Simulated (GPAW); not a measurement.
Two runs on CsPbCl3 (Pm-3m).

Symmetry: Pm-3m, No. 221, cubic system. The conventional cell has a = 5.605 Å, b = 5.605 Å, c = 5.605 Å, α = 90.00°, β = 90.00°, γ = 90.00°. Cs has 12 Cl at 3.96 Å nearest. Nearest to Pb lie 6 Cl at 2.80 Å. Cl has 2 Pb at 2.80 Å and 4 Cs at 3.96 Å nearest. Farther neighbours and most contacts between anions are not listed.

```
Cs Pb Cl
1.0
     5.60500    0.00000    0.00000
     0.00000    5.60500    0.00000
     0.00000    0.00000    5.60500
Cs Pb Cl
1 1 3
Direct
  0.00000 0.00000 0.00000
  0.50000 0.50000 0.50000
  0.50000 0.50000 0.00000
  0.00000 0.50000 0.50000
  0.50000 0.00000 0.50000
```

The cell and positions come from the Crystallography Open Database and are kept as given unless a step says otherwise. Spin-orbit coupling is left out unless a run names it.

The first (GPAW, one-shot HSE06 on PBE, PAW, 4×4×4 mesh, static) moved the gap on the mesh from 1.87 eV to 2.50 eV.

Q: What gap does the second give (GPAW, one-shot Hartree-Fock on PBE, PAW, 4×4×4 mesh, static)?

7.17 eV, that is +4.67 eV from the first. Without screening, exchange opens the gap far too much.

Wall times in the study that this comes from, which may hold more runs than are used here (GPAW, CsPbCl3, 5 atoms, k-mesh 4×4×4, cutoff 450 eV), all on 8 MPI ranks of Arm Neoverse V1, shared host:

| run | level | wall time |
| --- | --- | --- |
| SCF | PBE | 8.9 s |
| hybrid levels | HSE06 on PBE | 5 s |
| hybrid levels | Hartree-Fock on PBE | 5.1 s |

Each time is that of one step. Some steps read the files of earlier runs, which need not all be listed here.

[Paths, hosts, dates, memory and timing lines, banners, echoed tables and standing remarks are left out of the program output.]

[Logs are printed without paths, hosts, clocks, repeated set-up lines and the standing remarks that a program may print on its own settings, such as how far it seeks lower states.]

[Runs of the session that timed out or met a known fault of the program may be left out.]

[Hosts, paths, dates, database ids (printed as entryN), source tags and the programs' standing remarks are cut or masked in the printed files.]
